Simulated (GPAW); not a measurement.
Records of electronic-structure calculations.

### Dielectric function and optical constants of TePb

The structure is cubic, space group Fm-3m (No. 225). Conventional cell: a = 6.462 Å, b = 6.462 Å, c = 6.462 Å, α = 90.00°, β = 90.00°, γ = 90.00°. Nearest to Pb lie 6 Te at 3.23 Å. Te has 6 Pb at 3.23 Å nearest. Farther neighbours and most contacts between anions are not listed.

```xyz
2
Lattice="0.0000 3.2310 3.2310 3.2310 0.0000 3.2310 3.2310 3.2310 0.0000" Properties=species:S:1:pos:R:3 pbc="T T T"
Pb    0.0000    0.0000    0.0000
Te    3.2310    3.2310    3.2310
```

| Property | Result |
| --- | --- |
| method | DFT, PBE, plane-wave PAW (GPAW data sets), scalar-relativistic, RPA, optical limit |
| program | GPAW 26.7.0 |
| settings | response mesh 9×9×9, line width 0.15 eV, local field cutoff 50 eV, cutoff 500 eV, RPA kernel |
| cost | 1 run, 10 s in all on 1 thread of AMD EPYC 7R13 (Zen 3), shared host (the runs of this entry) |
| notes | Excitons and phonon-assisted transitions are missing; PBE gaps are as a rule too small, which pulls the onset down and ε∞ up, while the missing spin-orbit coupling works the other way with such heavy atoms. |
| electronic dielectric constant ε∞, mean over x, y and z (by symmetry where fewer were run) (RPA) | 27.0 |
| main peak of Im epsilon, first axis | 1.91 eV |

At this level (PBE, RPA) TePb has ε∞ = 27.0 and n = 5.69 at 1550 nm, and Im ε peaks at 1.9 eV. Local fields change the static value along x from 29.17 to 26.96 (-8 %).

[Machine, clock and banner lines and Python warnings are left out of the logs.]

[Logs are printed without paths, hosts, clocks, repeated set-up lines and the standing remarks that a program may print on its own settings, such as how far it seeks lower states.]

[Hosts, paths, dates, database ids (printed as entryN), source tags and the programs' standing remarks are cut or masked in the printed files.]
